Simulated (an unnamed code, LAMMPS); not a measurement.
# Liquid mixture of sulfolane and H2O at 340 K (192 atoms): a short ab initio trajectory

How do the atoms of liquid mixture of sulfolane and H2O at 340 K (192 atoms) move, and what local order do they keep?

Calculated with the unnamed code; Kohn-Sham DFT, PBE+D4, PAW (set soft_2), plane waves.

Report form: the programs' logs are mostly left out.

## Step 1: The structure

The cell holds 192 atoms: 28 O, 12 S, 48 C and 104 H. Cell: a = 12.778 Å, b = 12.778 Å, c = 12.778 Å, α = 90.0°, β = 90.0°, γ = 90.0°. 12 sulfolane, 4 H2O placed at random, at 1.21 g/cm³; overlaps pushed apart, then 10 ps at 450 K with MMFF94 bonds, angles, torsions, charges and radii (Halgren, J. Comput. Chem. 17, 490 (1996)) in harmonic and 12-6 forms; SPC/E water (Berendsen, Grigera and Straatsma, J. Phys. Chem. 91, 6269 (1987)). Snapshot after 20 ps at 340 K and fixed volume.

Limits known from the start: The network of contacts between molecules at the start is that of the classical potential that made the cell. The density was typed from a rule of thumb and may lie off the real one at this temperature. The Brillouin zone is sampled at Γ only, in a cell whose shortest periodic width is 13 Å.

## Step 2: How the cell was made

A classical potential supplies the starting structure, since it reaches far longer times than DFT.

This step: classical MD, MMFF94 bonds, angles, torsions, charges and radii (Halgren, J. Comput. Chem. 17, 490 (1996)) in harmonic and 12-6 forms; SPC/E water (Berendsen, Grigera and Straatsma, J. Phys. Chem. 91, 6269 (1987)) (LAMMPS 22 Jul 2025 - Update 4).

Contents of in.lmp:

```
# liquid mixture of sulfolane and H2O
units real
atom_style full
boundary p p p
bond_style harmonic
angle_style harmonic
dihedral_style opls
improper_style harmonic
special_bonds lj 0 0 0.5 coul 0 0 0.75
read_data data.lmp
neigh_modify delay 0 every 1 check yes one 4000
comm_modify cutoff 12.0
timestep 0.5
thermo_style custom step time temp pe press density
thermo_modify norm yes
# push overlapping molecules apart
pair_style soft 2.6
pair_coeff * * 0.0
variable a equal ramp(1,60)
fix ad all adapt 1 pair soft a * * v_a
velocity all create 450 5276 mom yes dist gaussian
fix lim all nve/limit 0.03
fix lan all langevin 450 450 50 5277 zero yes
thermo 1000
run 3000 post no
unfix ad
pair_style lj/cut/coul/long 9.0
pair_modify mix arithmetic tail yes
pair_coeff 1 1 0.0763 3.0960   # O
pair_coeff 2 2 0.2681 3.4180   # S
pair_coeff 3 3 0.0678 3.3680   # C
pair_coeff 4 4 0.0216 2.5400   # H
pair_coeff 5 5 0.1553 3.1660   # O
pair_coeff 6 6 0.0000 1.0000   # H
# [... 19 lines left out ...]
compute msd all msd com yes
thermo 5000
fix md all nvt temp 340 340 100
run 20000 post no
print "== T340: mean square displacement over the hold $(c_msd[4]:%.2f) A^2"
unfix md
uncompute msd
write_dump all custom T340.dump id type xs ys zs modify sort id
```

Launch:

```console
$ lmp -in in.lmp -log none -nocite
```

The input also reads data.lmp (atoms, bonds and types; not printed here).

## Step 3: Single point at the start

A single point comes first, to see the forces before anything moves.

Contents of input.yaml:

```yaml
crystal:
  lattice:
    - [12.77814, 0.0, 0.0]
    - [0.0, 12.77814, 0.0]
    - [0.0, 0.0, 12.77814]
  atoms:
    - { symbol: O, position: [0.6261, 0.46089, 0.92834] }
    - { symbol: S, position: [0.72681, 0.40902, 0.93474] }
    - { symbol: O, position: [0.79588, 0.40097, 0.84476] }
    - { symbol: C, position: [0.71418, 0.27904, 0.99038] }
    - { symbol: C, position: [0.76088, 0.29491, 0.10312] }
    - { symbol: C, position: [0.76098, 0.41534, 0.13389] }
    - { symbol: C, position: [0.79186, 0.46909, 0.03733] }
    - { symbol: H, position: [0.63225, 0.2534, 0.99172] }
    - { symbol: H, position: [0.75688, 0.23023, 0.93297] }
    - { symbol: H, position: [0.84173, 0.2758, 0.08143] }
    - { symbol: H, position: [0.73522, 0.23812, 0.16544] }
    - { symbol: H, position: [0.67991, 0.442, 0.14738] }
    - { symbol: H, position: [0.81611, 0.42546, 0.19662] }
    - { symbol: H, position: [0.87594, 0.47212, 0.02456] }
    - { symbol: H, position: [0.75918, 0.55261, 0.0325] }
    - { symbol: O, position: [0.32837, 0.75876, 0.28184] }
    - { symbol: S, position: [0.33127, 0.8517, 0.34356] }
    - { symbol: O, position: [0.26805, 0.94486, 0.32313] }
    - { symbol: C, position: [0.46857, 0.87475, 0.34612] }
    - { symbol: C, position: [0.49603, 0.87829, 0.46024] }
    - { symbol: C, position: [0.42559, 0.78741, 0.50482] }
    - { symbol: C, position: [0.31891, 0.8099, 0.47363] }
    - { symbol: H, position: [0.50744, 0.81105, 0.30842] }
    - { symbol: H, position: [0.50032, 0.94026, 0.30947] }
    - { symbol: H, position: [0.47181, 0.94925, 0.49853] }
    - { symbol: H, position: [0.58027, 0.87468, 0.47799] }
    - { symbol: H, position: [0.44691, 0.71691, 0.46092] }
    - { symbol: H, position: [0.4437, 0.76734, 0.58874] }
    - { symbol: H, position: [0.27444, 0.86511, 0.51886] }
    - { symbol: H, position: [0.27798, 0.73394, 0.47642] }
    - { symbol: O, position: [0.83272, 0.91655, 0.49793] }
    - { symbol: S, position: [0.90526, 0.99931, 0.53274] }
    [... 154 atom lines left out ...]
    - { symbol: O, position: [0.42454, 0.29664, 0.96749] }
    - { symbol: H, position: [0.47292, 0.24013, 0.94318] }
    - { symbol: H, position: [0.41976, 0.35226, 0.91265] }
    - { symbol: O, position: [0.17905, 0.79638, 0.71282] }
    - { symbol: H, position: [0.24048, 0.7485, 0.70512] }
    - { symbol: H, position: [0.1918, 0.84581, 0.77214] }
kpoints:
  mp_grid: { grid: [1, 1, 1] }
hamiltonian:
  xc: pbe
  dispersion: d4
scf:
  occupations: { method: fixed }
output:
  forces: true
```

Launch:

```console
$ dft run input.yaml --threads 4 --pin off --max-ram 8192MiB --backend cpu --events-out ev --progress --plain --runs-dir out
```

Run time: 20 s. Hardware: 4 threads of Arm Neoverse V2, shared host; peak memory 2.6 GiB; 79 s of CPU time.

Read from the output:

```yaml
free_energy: -40411.0402 eV
free_energy_per_atom: -210.4742 eV/atom
scf_cycles: 11
r_m_s_force_component: 0.9989 eV/Å
longest_force: 4.621 eV/Å
fermi_energy: -0.4223 eV
```

The r.m.s. force component of 1.00 eV/Å sets the starting point.

Neighbours are counted within 1.34 Å (H-C), 1.21 Å (H-O), 1.85 Å (C-C), 2.21 Å (C-S), 1.88 Å (O-S).

Length of the force by element and coordination:

```
element  coordination  atoms  mean length of the force (eV/Å)  spread  least   most
      C           all     48                             2.33    1.04  0.337   4.62
      H           all    104                             1.12   0.682  0.146   4.14
      O           all     28                             1.09   0.539  0.209   2.63
      O             1     24                             1.18   0.518  0.378   2.63
      O             2      4                            0.526   0.219  0.209  0.829
      S           all     12                             1.83   0.473   1.03   2.60
```

## Step 4: Dynamics at 340 K

A Nosé–Hoover thermostat steers the temperature while disturbing the dynamics little. The time step is 0.5 fs, short enough for the stretching of bonds to hydrogen.

Edit input.yaml of step 3 so:

```diff
@@ -16 +16,8 @@
   forces: true
+md:
+  timestep: 0.5
+  n_steps: 180
+  ensemble: nvt_nose_hoover
+  temperature: 340
+  initial_velocities: maxwell_boltzmann
+  seed: 8058
```

Elapsed: 41 min, on 4 threads; peak memory 2.6 GiB; 2.7 h of CPU time.

The program notes that it switched symmetry off.

Rows from the run:

```
time (fs)  T (K)  potential (meV/atom)  conserved (meV/atom)
      0.0    340                   0.0                  0.00
      6.0    378                  -4.9                 -0.04
     12.0    376                  -4.7                  0.00
     18.0    392                  -6.9                 -0.02
     24.0    367                  -3.9                 -0.06
     30.0    377                  -5.3                 -0.04
     36.0    370                  -4.7                 -0.08
     42.0    377                  -5.8                 -0.09
     48.0    361                  -4.0                 -0.05
     54.0    404                  -9.9                 -0.10
     60.0    376                  -6.6                 -0.05
     66.0    388                  -8.6                 -0.06
     72.0    371                  -6.8                 -0.04
     78.0    379                  -8.3                 -0.04
     84.0    339                  -3.6                 -0.03
     90.0    372                  -8.3                 -0.05
```

Mean square displacement from the first frame to the last: O 0.12 Å², S 0.067 Å², C 0.10 Å², H 0.23 Å².

Table of mean square displacement by time lag:

```
time lag (fs)   C (Å²)   H (Å²)   O (Å²)   S (Å²)
          0.5   2.0e-5   2.3e-4   1.6e-5   7.1e-6
          2.0   3.2e-4  0.00354   2.5e-4   1.1e-4
          4.0  0.00122   0.0125   9.9e-4   4.4e-4
          7.5  0.00387   0.0321  0.00335  0.00145
          9.5  0.00581   0.0431  0.00522  0.00223
         11.5  0.00794   0.0543  0.00741  0.00311
         13.0  0.00959   0.0625  0.00923  0.00381
         15.0   0.0118   0.0716   0.0118  0.00478
         19.0   0.0158   0.0778   0.0176  0.00671
         20.5   0.0171   0.0773   0.0200  0.00741
         22.5   0.0189   0.0773   0.0232  0.00834
         24.5   0.0207   0.0794   0.0266  0.00925
         26.0   0.0221   0.0819   0.0292  0.00994
         30.0   0.0257   0.0889   0.0364   0.0118
         32.0   0.0276   0.0930   0.0400   0.0128
         33.5   0.0292   0.0975   0.0427   0.0136
         35.5   0.0313    0.105   0.0461   0.0146
         37.5   0.0334    0.113   0.0493   0.0157
         41.0   0.0370    0.121   0.0544   0.0175
         43.0   0.0390    0.123   0.0569   0.0186
         45.0   0.0411    0.125   0.0593   0.0197
```

The drift taken off is the plain mean over atoms, not the centre of mass, so with hydrogen in the cell the heavy atoms' values at short lags are too large.

Over the second half of 90 fs the temperature averages 372 K with swings of 16 K r.m.s. The conserved energy stays within 0.12 meV/atom, peak to peak. From first frame to last H has the largest mean square displacement, 0.23 Å² at the end; the farthest move is 0.92 Å. The run spans 0.09 ps, too short for its means to be equilibrium values.

## Step 5: Structure statistics late in the run

The g(r) is a mean over the second half; what follows it is taken at the last frame.

Bonds before and after, by the cutoffs listed below:

```
pair  bonds before  bonds after  mean before (Å)  mean after (Å)  spread before (Å)  spread after (Å)
 H-C            96           96            1.095           1.098              0.034             0.033
 H-O             8            8            1.000           0.969              0.000             0.017
 C-C            36           36            1.519           1.540              0.039             0.035
 C-S            24           24            1.762           1.819              0.040             0.044
 O-S            24           24            1.453           1.451              0.013             0.017
```

Density 1.21 g/cm³, 10.87 Å³ an atom.

Mean of 14 frames. Pair distribution functions g(r), in bins of 0.2 Å:

```
r (Å)  total   H-H    H-C   H-O   H-S    C-C   C-O
 0.90   0.31  0.00   0.00  1.94  0.00   0.00  0.00
 1.10   3.63  0.00  13.15  0.45  0.00   0.00  0.00
 1.30   0.02  0.02   0.06  0.00  0.00   0.00  0.00
 1.50   1.23  0.21   0.00  0.00  0.00  10.60  0.00
 1.70   0.59  1.53   0.00  0.07  0.00   0.41  0.00
 1.90   0.52  0.90   0.02  0.21  0.00   0.00  0.00
 2.10   0.93  0.30   2.85  0.41  0.03   0.00  0.00
 2.30   1.16  0.91   2.10  0.52  3.15   0.35  0.00
 2.50   1.19  1.73   0.10  1.29  2.42   2.53  0.44
 2.70   1.31  1.39   0.44  1.94  0.30   1.03  3.37
 2.90   0.83  1.02   0.67  1.37  0.83   0.10  0.63
 3.10   0.89  1.15   0.64  1.12  1.24   0.01  1.25
 3.30   0.85  0.61   0.94  1.61  0.94   0.06  1.15
 3.50   0.98  0.60   1.33  1.31  1.32   0.04  1.50
 3.70   0.89  0.90   0.87  0.77  1.44   0.19  1.71
 3.90   0.88  1.07   0.77  0.67  0.92   0.40  1.67
 4.10   0.85  1.04   0.76  0.89  0.75   0.60  0.91
 4.30   0.95  1.04   0.86  1.22  0.80   0.70  0.74
 4.50   1.00  0.99   0.93  1.20  0.97   1.07  0.89
 4.70   0.97  0.93   0.92  1.12  1.08   1.19  0.82
 4.90   0.99  0.96   0.99  1.04  1.00   0.94  0.94
 5.10   0.98  1.02   0.98  0.93  0.88   0.83  1.04
 5.30   1.01  1.02   1.05  0.90  0.91   1.03  1.10
 5.50   1.06  1.04   1.08  0.94  0.98   1.15  1.12
 5.70   1.06  0.97   1.13  1.05  1.00   1.56  0.91
 5.90   0.99  0.88   1.02  0.96  1.16   1.38  0.90
 6.10   1.02  1.01   1.04  0.91  0.95   1.35  1.03
 6.30   1.02  1.04   0.97  0.96  0.97   1.04  1.09
```

Bonds by pair of elements; cutoffs follow the first minimum of g(r), held within bounds set by covalent radii, and pairs that aren't listed don't count as bonded:

```
pair A-B  cutoff (Å)  bonds  mean length (Å)  spread (Å)  shortest (Å)  B about A  A about B
     H-C        1.34     96             1.10       0.033          1.00      0.923          2
     H-O        1.21      8            0.969       0.017         0.939      0.077      0.286
     C-C        1.85     36             1.54       0.035          1.48        1.5        1.5
     C-S        2.21     24             1.82       0.044          1.73        0.5          2
     O-S        1.93     24             1.45       0.017          1.42      0.857          2
```

How many atoms have how many bonded neighbours:

```
element  mean    1  2   4
      C     4    0  0  48
      H     1  104  0   0
      O  1.14   24  4   0
      S     4    0  0  12
```

Bond angles, per cent of each kind in bins of 5°:

```
angle (°)  C-C-H  H-C-H  H-C-S  C-S-O  C-C-C
   95–100    0.7    4.2   10.4    2.1    0.0
  100–105   10.4   10.4   31.2   16.7   12.5
  105–110   29.2   50.0   33.3   47.9   66.7
  110–115   33.3   25.0   14.6   31.2   20.8
  115–120   20.8   10.4   10.4    2.1    0.0
  120–125    4.9    0.0    0.0    0.0    0.0
  125–130    0.7    0.0    0.0    0.0    0.0
```

Bond angles (no mean is given where the spread exceeds 20°):

```
angle  count  mean (°)  spread (°)
C-C-H    144       112         5.2
H-C-H     48       109         4.2
H-C-S     48       107         5.5
C-S-O     48       108         3.4
C-C-C     24       108         2.4
```

Bond length by coordination (bonds to H left out):

```
element  coordination  atoms  mean bond length (Å)
      O             1     24                  1.45
```

Rings of the network by King's shortest-path rule, up to 12 atoms, one path for each pair of neighbours; H, halogens, alkali and alkaline-earth atoms are left out, and the last column divides by all other atoms, bonded or not:

```
ring size (atoms)  rings  per network atom
                5     12             0.136
```

Counting bonds as in the table, all C atoms have 4, all H atoms have 1, 86 % of O atoms have 1 and all S atoms have 4 bonded neighbours. The C-C-H angle averages 112° with a spread of 5°. All rings counted have 5 atoms.

(Part 1 of 2 ends here.)

[Logs are printed without paths, hosts, clocks, repeated set-up lines and the standing remarks that a program may print on its own settings, such as how far it seeks lower states.]

[Hosts, paths, dates, database ids (printed as entryN), source tags and the programs' standing remarks are cut or masked in the printed files.]

[The MMFF94 radii named for the starting cell were scaled by 0.96; in molecules described by MMFF94, hydrogen bound to N, O or S took a small fixed 12-6 site in their place.]
